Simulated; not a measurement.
# Magnetic state of KNiF3 from several starts

A self-consistent run ends on one state, which hangs on the start. Several orders of KNiF3 are therefore started and their energies compared.

Main program and level: unnamed code; PBEsol with U = 6 eV on Ni d; plane-wave spin-polarised DFT, collinear, PAW, self-consistent single point; PAW set soft_1.

The database entry behind the starting cell differs from later determinations by our own check (about 0.35 % short), so it need not match the best structure at ambient conditions.

## (1) The starting structure

It takes space group Pm-3m (No. 221, cubic). Conventional cell: a = 4.000 Å, b = 4.000 Å, c = 4.000 Å, α = 90.00°, β = 90.00°, γ = 90.00°. Nearest to K lie 12 F at 2.83 Å. Nearest to Ni lie 6 F at 2.00 Å. F has 2 Ni at 2.00 Å and 4 K at 2.83 Å nearest. Farther neighbours and most contacts between anions are not listed.

Coordinates:

```cif
data_structure
_symmetry_space_group_name_H-M 'P 1'
_symmetry_Int_Tables_number 1
_cell_length_a 4.0000
_cell_length_b 4.0000
_cell_length_c 4.0000
_cell_angle_alpha 90.000
_cell_angle_beta 90.000
_cell_angle_gamma 90.000
_cell_volume 64.00
loop_
_atom_site_label
_atom_site_type_symbol
_atom_site_fract_x
_atom_site_fract_y
_atom_site_fract_z
_atom_site_occupancy
K1 K 0.00000 0.00000 0.00000 1
Ni2 Ni 0.50000 0.50000 0.50000 1
F3 F 0.50000 0.50000 0.00000 1
F4 F 0.00000 0.50000 0.50000 1
F5 F 0.50000 0.00000 0.50000 1
```

## (2) Order 1, typed as ferro +

The first start has every moment pointing the same way.

The input, input.yaml:

```yaml
crystal:
  lattice:
    - [4.0, 0.0, 0.0]
    - [0.0, 4.0, 0.0]
    - [0.0, 0.0, 4.0]
  atoms:
    - { symbol: K, position: [0.0, 0.0, 0.0] }
    - { symbol: Ni, position: [0.5, 0.5, 0.5], spin: 2.0 }
    - { symbol: F, position: [0.5, 0.5, 0.0] }
    - { symbol: F, position: [0.0, 0.5, 0.5] }
    - { symbol: F, position: [0.5, 0.0, 0.5] }
magnetization:
  spin_polarized: true
kpoints:
  mp_grid: { grid: [8, 8, 8] }
hamiltonian:
  xc: pbesol
  hubbard:
    sites: [{ species: Ni, l: d, u_eff: 6.0 }]
    projectors: ortho-atomic
  pseudopotentials: { kind: paw, paw: { folder: soft_1 }, xc_functional: pbe }
scf:
  occupations: { method: fermi_dirac, width: 0.05 }
checkpoint:
  write: ground.run
  compress: false
  write_wavefunctions: false
  write_every: 100000
```

On the command line:

```console
$ dft run input.yaml --threads 4 --pin off --max-ram 8192MiB --backend cpu --events-out ev --progress --plain --runs-dir out
```

Numbers of over 12 decimals in the logs are rounded to 6 here.

What it wrote:

```text
Engine: dft, x86_64-unknown-linux-gnu
Pseudopotentials: kind: paw
Pseudopotential: K, paw, valence charge 9, recommended cutoff 420 eV (normal), soft_1/K.paw
Pseudopotential: Ni, paw, valence charge 18, recommended cutoff 420 eV (normal), soft_1/Ni.paw
Pseudopotential: F, paw, valence charge 7, recommended cutoff 420 eV (normal), soft_1/F.paw
Functional definition: PBEsol
  exchange = pbesol_x
  correlation = pbesol_c
Crystal: 5 atoms, lattice volume = 64.000 Å³
Basis set: ecut = 420 eV, 1237 PW (Γ)
Bands: 30, of which v1, the nominal top of the filled ones, is band 24 counted from 1 (23 counted from 0)
Symmetry: 48 space group operations
Space group: Pm-3m (ITA 221), of the structure as read, at distance tolerance 4.0e-5 Å
Magnetic group: BNS 221.92 (UNI 1594), of the structure as read, at distance tolerance 4.0e-5 Å
k-points: 35 of 512
Non-local potential: K, projectors of the file, l = 0: 3, l = 1: 2, l = 2: 2
Non-local potential: Ni, projectors of the file, l = 0: 3, l = 1: 2, l = 2: 3, l = 3: 1
Non-local potential: F, projectors of the file, l = 0: 2, l = 1: 2, l = 2: 1
PAW form: soft (Blöchl's): semilocal exchange-correlation on the pseudo side does not see the compensation charge
PAW frozen core: K, regenerated for the run's functional, and the local potential with it (the file was generated under x = pbe(κ = 0.804, μ = 0.219515), c = pbe(β = 0.066725))
PAW frozen core: Ni, regenerated for the run's functional, and the local potential with it (the file was generated under x = pbe(κ = 0.804, μ = 0.219515), c = pbe(β = 0.066725))
PAW frozen core: F, regenerated for the run's functional, and the local potential with it (the file was generated under x = pbe(κ = 0.804, μ = 0.219515), c = pbe(β = 0.066725))
PAW one-centre angular grid: K, 110 points (default); XC on 64 Gauss nodes
PAW one-centre angular grid: Ni, 590 points (default); XC on 64 Gauss nodes
PAW one-centre angular grid: F, 110 points (default); XC on 64 Gauss nodes
Initial density: superposition of atomic densities (chi_scale 0.1, normalization cell, long waves kept (reshape's long-wave potential 0.00 eV rms))
Starting moments: Σ|m| = 2 μB on 1 of 5 sites
Initial wavefunctions: pseudopotential atomic-orbital guess
Functional: x = pbesol(κ = 0.804, μ = 0.123457), c = pbesol(β = 0.046)
SCF iter   1: F=—  HF=-9741.765011 eV  |F-HF|=—  |Δ(HF+E_count)|=         —  Δρ=3.39e-1 (↑1.47e-1 ↓3.39e-1)  dr2=1.08e2  dr2_m=7.78e0  M=0.357 μB ∫|m|=0.368 μB  β_m=0.30  ethr=3.10e-3  ⟨swp⟩=6.6  Hψ=9206  notcnv=0
preconditioner: auto → Kerker (q_TF=auto, 2.601 Å⁻¹)  [metal: Δε(μ)=0.008 eV  Ē_g=15.346 eV  σ=0.050 eV  W_gap=0.04  n_scr=18 (ndim 8)  ℏωp=28.6 eV  f_vac=0.014  D(μ)=7.37/eV (n_scr^D=92)]
spin=Collinear: Kerker preconditioning applied to the charge; magnetization (m = ρ↑ − ρ↓) channel mixes plain (no charge-response kernel on spin).
SCF iter   2: F=—  HF=-9722.330484 eV  |F-HF|=—  |Δ(HF+E_count)|=    1.94e1  Δρ=5.86e-2 (↑4.02e-2 ↓5.86e-2)  dr2=4.38e0  dr2_m=3.63e-1  M=1.131 μB ∫|m|=1.135 μB  β_m=0.30  ethr=3.10e-3  ⟨swp⟩=3.7  Hψ=5820  notcnv=0  defer=70
preconditioner: auto → Resta (q_TF=auto, 2.601 Å⁻¹)  ε∞=4.7  [insulator: Δε(μ)=0.143 eV  Ē_g=14.796 eV  σ=0.050 eV  W_gap=0.50  n_scr=18 (ndim 8)  ℏωp=28.6 eV  f_vac=0.014  D(μ)=2.09/eV (n_scr^D=18)  ε∞_Penn≈4.7]
spin=Collinear: Resta preconditioning applied to the charge; magnetization (m = ρ↑ − ρ↓) channel mixes plain (no charge-response kernel on spin).
SCF iter   3: F=—  HF=-9721.628036 eV  |F-HF|=—  |Δ(HF+E_count)|=   7.02e-1  Δρ=4.33e-2 (↑2.67e-2 ↓4.33e-2)  dr2=1.10e0  dr2_m=2.82e-1  M=1.660 μB ∫|m|=1.669 μB  β_m=1.00  ethr=3.10e-3  ⟨swp⟩=2.6  Hψ=4169  notcnv=0  defer=79
SCF iter   4: F=—  HF=-9722.212258 eV  |F-HF|=—  |Δ(HF+E_count)|=   5.84e-1  Δρ=2.88e-2 (↑2.08e-2 ↓2.88e-2)  dr2=2.09e-1  dr2_m=2.94e-1  M=2.000 μB ∫|m|=2.020 μB  β_m=1.00  ethr=2.29e-3  ⟨swp⟩=3.3  Hψ=4739  notcnv=0  defer=78
SCF iter   5: F=—  HF=-9722.938226 eV  |F-HF|=—  |Δ(HF+E_count)|=   7.26e-1  Δρ=1.40e-2 (↑5.66e-3 ↓1.40e-2)  dr2=1.84e-1  dr2_m=1.41e-2  M=2.000 μB ∫|m|=2.028 μB  β_m=1.00  ethr=4.35e-4  ⟨swp⟩=3.2  Hψ=4717  notcnv=0  defer=79
SCF iter   6: F=—  HF=-9723.330769 eV  |F-HF|=—  |Δ(HF+E_count)|=   3.93e-1  Δρ=4.85e-3 (↑3.51e-3 ↓4.85e-3)  dr2=4.54e-2  dr2_m=1.14e-3  M=2.000 μB ∫|m|=2.028 μB  β_m=0.30  ethr=3.84e-4  ⟨swp⟩=2.8  Hψ=3432  notcnv=0  defer=79
Mixer restart at iter 6: flushing history
spin-set hold released at iteration 6 (site moments contracting): the magnetisation degrees of freedom join the quasi-Newton model from the next iteration; the mixer history was flushed
SCF iter   7: F=—  HF=-9723.571678 eV  |F-HF|=—  |Δ(HF+E_count)|=   2.41e-1  Δρ=4.27e-3 (↑2.18e-3 ↓4.27e-3)  dr2=2.66e-2  dr2_m=3.23e-3  M=2.000 μB ∫|m|=2.028 μB  β_m=0.65  ethr=9.46e-5  ⟨swp⟩=2.3  Hψ=4102  notcnv=0  defer=84
SCF iter   8: F=—  HF=-9723.848290 eV  |F-HF|=—  |Δ(HF+E_count)|=   2.77e-1  Δρ=3.19e-3 (↑1.98e-3 ↓3.19e-3)  dr2=1.04e-2  dr2_m=1.49e-3  M=2.000 μB ∫|m|=2.028 μB  β_m=0.63  ethr=5.54e-5  ⟨swp⟩=2.8  Hψ=4255  notcnv=0  defer=85
SCF iter   9: F=—  HF=-9723.844519 eV  |F-HF|=—  |Δ(HF+E_count)|=   3.77e-3  Δρ=1.63e-3 (↑1.63e-3 ↓7.88e-4)  dr2=1.86e-3  dr2_m=2.48e-4  M=2.000 μB ∫|m|=2.026 μB  β_m=0.70  ethr=2.17e-5  ⟨swp⟩=2.0  Hψ=4423  notcnv=0  defer=97
SCF iter  10: F=—  HF=-9723.844343 eV  |F-HF|=—  |Δ(HF+E_count)|=   1.77e-4  Δρ=7.28e-4 (↑4.25e-4 ↓7.28e-4)  dr2=7.41e-4  dr2_m=3.95e-5  M=2.000 μB ∫|m|=2.025 μB  β_m=0.68  ethr=3.87e-6  ⟨swp⟩=2.0  Hψ=3771  notcnv=0  defer=97
SCF iter  11: F=—  HF=-9723.844145 eV  |F-HF|=—  |Δ(HF+E_count)|=   1.98e-4  Δρ=2.13e-4 (↑1.87e-4 ↓2.13e-4)  dr2=1.11e-4  dr2_m=6.19e-7  M=2.000 μB ∫|m|=2.025 μB  β_m=0.82  ethr=1.54e-6  ⟨swp⟩=2.0  Hψ=2870  notcnv=0  defer=97
SCF iter  12: F=—  HF=-9723.844113 eV  |F-HF|=—  |Δ(HF+E_count)|=   3.17e-5  Δρ=4.89e-5 (↑3.52e-5 ↓4.89e-5)  dr2=5.92e-6  dr2_m=3.34e-7  M=2.000 μB ∫|m|=2.024 μB  β_m=0.91  ethr=2.30e-7  ⟨swp⟩=2.8  Hψ=3852  notcnv=0  defer=97
SCF iter  13: F=—  HF=-9723.844113 eV  |F-HF|=—  |Δ(HF+E_count)|=   4.37e-7  Δρ=1.53e-5 (↑1.53e-5 ↓1.27e-5)  dr2=5.49e-7  dr2_m=3.24e-9  M=2.000 μB ∫|m|=2.024 μB  β_m=0.95  ethr=1.23e-8  ⟨swp⟩=2.1  Hψ=3087  notcnv=0  defer=98
iter 14 met the thresholds in force, and the SCF goes on: an eigenvalue changes by 0.12 meV, over its tolerance of 0.06 meV (output.eigenvalues, Limitations)
SCF iter  14: F=-9723.844113 eV  HF=-9723.844113 eV  |F-HF|=5.45e-9  |Δ(HF+E_count)|=   1.62e-9  Δρ=2.85e-6 (↑1.61e-6 ↓2.85e-6)  dr2=6.86e-9  dr2_m=8.43e-10  M=2.000 μB ∫|m|=2.024 μB  β_m=0.98  ethr=2.08e-10  ⟨swp⟩=1.2  Hψ=5446  notcnv=0
SCF iter  15: F=-9723.844113 eV  HF=-9723.844113 eV  |F-HF|=5.06e-10  |Δ(HF+E_count)|=   6.92e-9  Δρ=3.42e-7 (↑2.72e-7 ↓3.42e-7)  dr2=1.39e-10  dr2_m=1.63e-11  M=2.000 μB ∫|m|=2.024 μB  ethr=1.43e-11  ⟨swp⟩=1.0  Hψ=5557  notcnv=0
SCF 1 converged in 15 iterations: F = -9723.844113 eV  dr2 = 1.39e-10
  greatest PAW one-centre occupation: 1.002 electrons in one spin orbital (limit 2), on the Ni atom at site 1 (counted from 0), in its partial waves of l = 1
Symmetry: 8 space group operations
k-points: 90 of 512
Initial density: read from a saved state, or passed on in memory by an earlier SCF of this step, an earlier step, the calling program or the single point that the run made first
Starting moments: Σ|m| = 2 μB on 1 of 5 sites; this step starts from the density that it was given
Initial wavefunctions: those read from a saved state, or passed on in memory by an earlier step or the calling program
iter 1 solved again at ethr=1.00e-12 eV; its pass at ethr=2.08e-6 eV (dr2=1.39e-10 eV) is discarded
SCF iter   1: F=—  HF=-9723.844113 eV  |F-HF|=—  |Δ(HF+E_count)|=         —  Δρ=3.44e-7 (↑2.71e-7 ↓3.44e-7)  dr2=1.39e-10  dr2_m=1.65e-11  M=2.000 μB ∫|m|=2.024 μB  ethr=1.00e-12  ⟨swp⟩=1.0  Hψ=27148  notcnv=0
preconditioner: auto → Resta (q_TF=auto, 2.601 Å⁻¹)  ε∞=4.0  [insulator: Δε(μ)=3.732 eV  Ē_g=17.072 eV  σ=0.050 eV  W_gap=1.00  n_scr=18 (ndim 8)  ℏωp=29.4 eV  f_vac=0.046  D(μ)=0.00/eV (n_scr^D=0)  ε∞_Penn≈4.0]
spin=Collinear: Resta preconditioning applied to the charge; magnetization (m = ρ↑ − ρ↓) channel mixes plain (no charge-response kernel on spin).
an SCF along what the orbitals of the run's state read of its open shells (or to have them read: on a GPU, or by another smearing), with 40 of the crystal's symmetry operations given up (90 k-points in place of 35), reached no lower state that the run goes on to. This is no proof of a minimum
SCF converged after 15 iterations
an eigenvalue changed by more than its tolerance at an iteration that met the thresholds in force, so the SCF went on 1 time: the last check found none over its tolerance
Magnetization: 2.0000 μB (25.0000 up, 23.0000 down)
Absolute magnetization: 2.0192 μB (∫|ρ↑−ρ↓|, with the PAW one-centre terms)
Spin contamination: 0.0014 ħ² per cell (⟨S²⟩ above its minimum at these occupations)
Per-site moments (μB) at R_I (Å): [(-0.000491548, 1.166726), (1.758761, 0.825000), (0.051250, 0.825000), (0.051250, 0.825000), (0.051250, 0.825000)]
Free energy (F): -9723.844113 eV
Harris-Foulkes:  -9723.844113 eV  (|F-HF|=5.06e-10)
Internal energy: -9723.844113 eV  (E = F + TS)
E sigma→0 (E₀):  -9723.844113 eV
Fermi energy:    6.949761 eV
--- Per-component energies (eV) ---
  E_band       = -657.802577
  E_kinetic    = 1175.805275
  E_local      = -6458.609493  (includes V_loc(G=0)·N_el)
  E_nonlocal   = 167.204099
  E_hartree    = 2960.614372
  E_xc         = -470.696008
  E_vxc        = -599.566136  (∫ρ·V_xc dr)
  E_hubbard    = 0.626092  (on-site DFT+U / exact-exchange correction)
  E_vhub       = -23.379937  (the Hubbard potential's part of the band-sum identity)
  E_paw        = -2977.334922  (= ΣΔE_a)
  E_vpaw       = -840.488395  (= ΣTr[D̂ρ^β])
  E_aug_tail   = 0.003046  (compensation charges beyond the density's cutoff)
  E_ewald      = -4121.889077
  E_core_change = 0.432503  (= ΣΔE_core)
  E_smearing   = -0.000000  (= −TS)
  E_closure    = -0.000000  (closes the sum)
  Σ components = -9723.844113   (vs F -9723.844113, Δ=0.00e0)
Occupation matrices written to <dir>
```

It took 4.2 s on 4 threads of Intel Xeon Platinum 8488C (Sapphire Rapids), shared host; peak memory 0.89 GiB; 15 s of CPU time.

Reading the cycles: dr2 is the Hartree energy of the density residual (eV), the measure of convergence; HF is the Harris–Foulkes estimate of the energy, which meets the free energy F at convergence.

Site moment by atom:

```
atom  site moment (μB)
  K1              0.00
 Ni2              1.76
  F3              0.05
  F4              0.05
  F5              0.05
```

The run ends ferromagnetic, with moments up to 1.76 μB.

## (3) Order 2, typed as antiferro q=(1/2,1/2,1/2) +−

Wavevectors q are in fractions of the reciprocal vectors of the first cell as typed.

Opposed moments come next; the k mesh has the same density, so that energies compare.

The shells start from the occupation matrices of the lowest run so far, in the hope that the orders share one orbital state.

The cell is doubled to 10 atoms to hold this order.

The input, input.yaml:

```yaml
crystal:
  lattice:
    - [8.0, 0.0, 0.0]
    - [4.0, 4.0, 0.0]
    - [4.0, 0.0, 4.0]
  atoms:
    - { symbol: K, position: [0.0, 0.0, 0.0] }
    - { symbol: K, position: [0.5, 0.0, 0.0] }
    - { symbol: Ni, position: [0.75, 0.5, 0.5], spin: 2.0 }
    - { symbol: Ni, position: [0.25, 0.5, 0.5], spin: -2.0 }
    - { symbol: F, position: [0.0, 0.5, 0.0] }
    - { symbol: F, position: [0.5, 0.5, 0.0] }
    - { symbol: F, position: [0.5, 0.5, 0.5] }
    - { symbol: F, position: [0.0, 0.5, 0.5] }
    - { symbol: F, position: [0.0, 0.0, 0.5] }
    - { symbol: F, position: [0.5, 0.0, 0.5] }
magnetization:
  spin_polarized: true
kpoints:
  mp_grid: { grid: [4, 8, 8] }
hamiltonian:
  xc: pbesol
  hubbard:
    occupation_matrices:
      a1_more:
        matrix:
          - [0.9976, 0.0, 0.0, 0.0, 0.0]
          - [0.0, 0.998, 0.0, 0.0, 0.0]
          - [0.0, 0.0, 0.998, 0.0, 0.0]
          - [0.0, 0.0, 0.0, 0.9976, 0.0]
          - [0.0, 0.0, 0.0, 0.0, 0.998]
      a1_less:
        matrix:
          - [0.111, 0.0, 0.0, 0.0, 0.0]
          - [0.0, 0.998, 0.0, 0.0, 0.0]
          - [0.0, 0.0, 0.998, 0.0, 0.0]
          - [0.0, 0.0, 0.0, 0.111, 0.0]
          - [0.0, 0.0, 0.0, 0.0, 0.998]
    sites:
      - { site: 2, l: d, u_eff: 6.0, starting_ns: [{ spin: up, occupation_matrix: a1_more }, { spin: down, occupation_matrix: a1_less }] }
      - { site: 3, l: d, u_eff: 6.0, starting_ns: [{ spin: up, occupation_matrix: a1_less }, { spin: down, occupation_matrix: a1_more }] }
    projectors: ortho-atomic
  pseudopotentials: { kind: paw, paw: { folder: soft_1 }, xc_functional: pbe }
scf:
  occupations: { method: fermi_dirac, width: 0.05 }
  lower_state_search: "off"
checkpoint:
  write: ground.run
  compress: false
  write_wavefunctions: false
  write_every: 100000
```

What it wrote:

```text
[...]
Crystal: 10 atoms, lattice volume = 128.000 Å³
Basis set: ecut = 420 eV, 2445 PW (Γ)
Bands: 60, of which v1, the nominal top of the filled ones, is band 48 counted from 1 (47 counted from 0)
Symmetry: 48 space group operations
[...]
k-points: 19 of 256
[...]
Starting moments: Σ|m| = 4 μB on 2 of 10 sites
Starting magnetic order: antiferromagnet; a translation exchanges its spin sublattices: spin-degenerate at every k-point
[...]
SCF iter   1: F=—  HF=-19479.052537 eV  |F-HF|=—  |Δ(HF+E_count)|=         —  Δρ=2.56e-1 (↑2.56e-1 ↓2.56e-1)  dr2=2.08e2  dr2_m=1.47e1  M=0.000 μB ∫|m|=0.298 μB  β_m=0.30  ethr=3.10e-3  ⟨swp⟩=7.4  Hψ=4762  notcnv=0  defer=6
[...]
SCF iter  14: F=-19447.833923 eV  HF=-19447.833923 eV  |F-HF|=4.59e-9  |Δ(HF+E_count)|=   3.70e-8  Δρ=1.33e-6 (↑1.33e-6 ↓1.33e-6)  dr2=4.09e-9  dr2_m=6.19e-10  M=0.000 μB ∫|m|=3.797 μB  ethr=1.04e-10  ⟨swp⟩=2.9  Hψ=2302  notcnv=0
SCF 1 converged in 14 iterations: F = -19447.833923 eV  dr2 = 4.09e-9
[...]
SCF converged after 14 iterations
Magnetization: 0.0000 μB (48.0000 up, 48.0000 down)
Absolute magnetization: 3.7882 μB (∫|ρ↑−ρ↓|, with the PAW one-centre terms)
[...]
Per-site moments (μB) at R_I (Å): [(-3.8475400723796093e-16, 1.166726), (4.0530457291414425e-16, 1.166726), (1.720119, 0.825000), (-1.720119, 0.825000), (1.0997445363589974e-16, 0.825000), (-1.2137401206103246e-16, 0.825000), (-5.572458105710424e-16, 0.825000), (6.720266637517107e-16, 0.825000), (1.0399020771119644e-16, 0.825000), (-1.165435717042619e-16, 0.825000)]
Free energy (F): -19447.833923 eV
[...]
Internal energy: -19447.833923 eV  (E = F + TS)
E sigma→0 (E₀):  -19447.833923 eV
Fermi energy:    6.618991 eV
[...]
--- Specified on-site occupations, and those of the state reported ---
  electrons in the specified blocks: 16.4104 specified, 16.4718 found
  site 2 (l=d) ↓: largest change of an orbital's occupation 0.0148; electrons 3.2160 specified, 3.2469 found; spectral distance 0.0210
  site 3 (l=d) ↑: largest change of an orbital's occupation 0.0148; electrons 3.2160 specified, 3.2469 found; spectral distance 0.0210
[...]
Occupation matrices written to <dir>
```

Run time: 2.5 s. Hardware: 4 threads; peak memory 0.7 GiB.

Site moment by atom:

```
atom  site moment (μB)
  K1              0.00
  K2              0.00
 Ni3              1.72
 Ni4             -1.72
  F5              0.00
  F6              0.00
  F7              0.00
  F8              0.00
  F9              0.00
 F10              0.00
```

The run ends antiferromagnetic, with moments up to 1.72 μB, 14.6 meV an atom below the first run in free energy.

## (4) Order 3, typed as antiferro q=(0,0,1/2) +−

The density is converged from the given moments; the state reached depends on that start.

The shells start from the occupation matrices of the lowest run so far, in the hope that the orders share one orbital state.

The cell is doubled to 10 atoms to hold this order.

This run holds the same structure in another cell (a 8.000 → 4.000 Å, b 5.657 → 4.000 Å, c 5.657 → 8.000 Å, α 60.0 → 90.0°, β 45.0 → 90.0°, γ 45.0 → 90.0°).

The input, input.yaml:

```yaml
crystal:
  lattice:
    - [4.0, 0.0, 0.0]
    - [0.0, 4.0, 0.0]
    - [0.0, 0.0, 8.0]
  atoms:
    - { symbol: K, position: [0.0, 0.0, 0.0] }
    - { symbol: K, position: [0.0, 0.0, 0.5] }
    - { symbol: Ni, position: [0.5, 0.5, 0.25], spin: 2.0 }
    - { symbol: Ni, position: [0.5, 0.5, 0.75], spin: -2.0 }
    - { symbol: F, position: [0.5, 0.5, 0.0] }
    - { symbol: F, position: [0.5, 0.5, 0.5] }
    - { symbol: F, position: [0.0, 0.5, 0.25] }
    - { symbol: F, position: [0.0, 0.5, 0.75] }
    - { symbol: F, position: [0.5, 0.0, 0.25] }
    - { symbol: F, position: [0.5, 0.0, 0.75] }
magnetization:
  spin_polarized: true
kpoints:
  mp_grid: { grid: [8, 8, 4] }
hamiltonian:
  xc: pbesol
  hubbard:
    occupation_matrices:
      a1_more:
        matrix:
          - [0.9956, 0.0, 0.0, 0.0, 0.0]
          - [0.0, 0.998, 0.0, 0.0, 0.0]
          - [0.0, 0.0, 0.998, 0.0, 0.0]
          - [0.0, 0.0, 0.0, 0.9956, 0.0]
          - [0.0, 0.0, 0.0, 0.0, 0.998]
      a1_less:
        matrix:
          - [0.1258, 0.0, 0.0, 0.0, 0.0]
          - [0.0, 0.998, 0.0, 0.0, 0.0]
          - [0.0, 0.0, 0.998, 0.0, 0.0]
          - [0.0, 0.0, 0.0, 0.1258, 0.0]
          - [0.0, 0.0, 0.0, 0.0, 0.998]
    sites:
      - { site: 2, l: d, u_eff: 6.0, starting_ns: [{ spin: up, occupation_matrix: a1_more }, { spin: down, occupation_matrix: a1_less }] }
      - { site: 3, l: d, u_eff: 6.0, starting_ns: [{ spin: up, occupation_matrix: a1_less }, { spin: down, occupation_matrix: a1_more }] }
    projectors: ortho-atomic
  pseudopotentials: { kind: paw, paw: { folder: soft_1 }, xc_functional: pbe }
scf:
  occupations: { method: fermi_dirac, width: 0.05 }
  lower_state_search: "off"
checkpoint:
  write: ground.run
  compress: false
  write_wavefunctions: false
  write_every: 100000
```

What it wrote:

```text
[...]
Crystal: 10 atoms, lattice volume = 128.000 Å³
Basis set: ecut = 420 eV, 2475 PW (Γ)
Bands: 60, of which v1, the nominal top of the filled ones, is band 48 counted from 1 (47 counted from 0)
Symmetry: 16 space group operations
[...]
k-points: 45 of 256
[...]
Starting moments: Σ|m| = 4 μB on 2 of 10 sites
[...]
Free energy (F): -19447.740845 eV
[...]
Internal energy: -19447.740845 eV  (E = F + TS)
E sigma→0 (E₀):  -19447.740845 eV
Fermi energy:    6.961489 eV
[...]
--- Specified on-site occupations, and those of the state reported ---
  electrons in the specified blocks: 16.4616 specified, 16.4392 found
[...]
Occupation matrices written to <dir>
[key lines of the parts left out:]
SCF converged after 15 iterations
Magnetization: 0.0000 μB (48.0000 up, 48.0000 down)
```

Run time: 6.8 s. Hardware: 4 threads; peak memory 0.89 GiB; 26 s of CPU time.

Site moment by atom:

```
atom  site moment (μB)
  K1              0.00
  K2              0.00
 Ni3              1.75
 Ni4             -1.75
  F5              0.00
  F6              0.00
  F7              0.05
  F8             -0.05
  F9              0.05
 F10             -0.05
```

The run ends antiferromagnetic, with moments up to 1.75 μB, 5.26 meV an atom below the first run in free energy.

(Part 1 of 2 ends here.)

[Logs and program files are shortened in this print: banners, set-up blocks, solver, clock and traceback lines can be left out without a mark of their own.]

[Logs are printed without paths, hosts, clocks, repeated set-up lines and the standing remarks that a program may print on its own settings, such as how far it seeks lower states.]

[Hosts, paths, dates, database ids (printed as entryN), source tags and the programs' standing remarks are cut or masked in the printed files.]

[Where a cell is said to come from a database of computed structures, the database is the Materials Project.]
